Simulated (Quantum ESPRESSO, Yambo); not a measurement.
In doubt: a PseudoDojo file used here is known to give poor structures and forces, which bears on pressures, cells, forces and phonons.

Related calculations, starting from CuCl (Nantokite).

The database entry behind the starting cell differs from later determinations by our own check (0.1 to 0.3 % short, probably kX units), so it need not match the best structure at ambient conditions.

```
Cu Cl
1.0
     0.00000    2.70285    2.70285
     2.70285    0.00000    2.70285
     2.70285    2.70285    0.00000
Cu Cl
1 1
Direct
  0.00000 0.00000 0.00000
  0.25000 0.25000 0.25000
```

The cell and positions come from the Crystallography Open Database and are kept as given unless a step says otherwise.

G0W0 on PBE (4×4×4 mesh, Godby-Needs plasmon pole) with the bands raised and the other setting held. Program: Yambo 5.3.0.

```csv
run,1000 / bands,G0W0 gap (eV)
"478 bands, screening to 210.9 eV",2.092,1.178
"346 bands, screening to 210.9 eV",2.89,1.158
"130 bands, screening to 210.9 eV",7.692,1.128
"71 bands, screening to 210.9 eV",14.08,1.161
"40 bands, screening to 210.9 eV",25,1.303
```

Q: Fit the values against 1000 / bands by a straight line and predict the withheld run, 229 bands, screening to 210.9 eV (1000 / bands = 4.367). How good is the prediction?

Least squares: the means are x = 10.35 and y = 1.185 eV; Σ(x − x̄)(y − ȳ) = 2.046 and Σ(x − x̄)² = 359.5, so the slope is 0.005693.

G0W0: 1.126 +0.00569 x eV, with an r.m.s. residual of 0.037 eV. It predicts 1.151 eV; the run gave 1.137 eV, a miss of −0.014 eV, 8 % of the range of the series. The form holds roughly.

With all rows in place the slope between neighbours lies between -0.02502 and +0.01302, so the series is no line and its intercept is not to be trusted.

Bands and cutoff are coupled, so one setting never gives the basis limit.

Limits: not at the basis limit; d shell near the gap, gap tends to lie low; coarse k mesh.

Measured cost of this study's runs, whether or not they are used above (PBE, CuCl, 2 atoms, cutoff 84 Ry), all on 4 MPI ranks of Arm Neoverse V1, shared host:

| program | run | k-mesh | bands | wall time |
| --- | --- | --- | --- | --- |
| Quantum ESPRESSO's pw.x | SCF | 6×6×6 | – | 7.3 s |
| Quantum ESPRESSO's pw.x | states at fixed density | 4×4×4 | 478 | 67 s |

Each time is that of one step. Some steps read the files of earlier runs, which need not all be listed here.

[Paths, hosts, dates, memory and timing lines, banners, echoed tables and standing remarks are left out of the program output.]

[Logs are printed without paths, hosts, clocks, repeated set-up lines and the standing remarks that a program may print on its own settings, such as how far it seeks lower states.]

[Runs of the session that timed out or met a known fault of the program may be left out.]

[Hosts, paths, dates, database ids (printed as entryN), source tags and the programs' standing remarks are cut or masked in the printed files.]

[This study's Quantum ESPRESSO runs used version 7.5.]
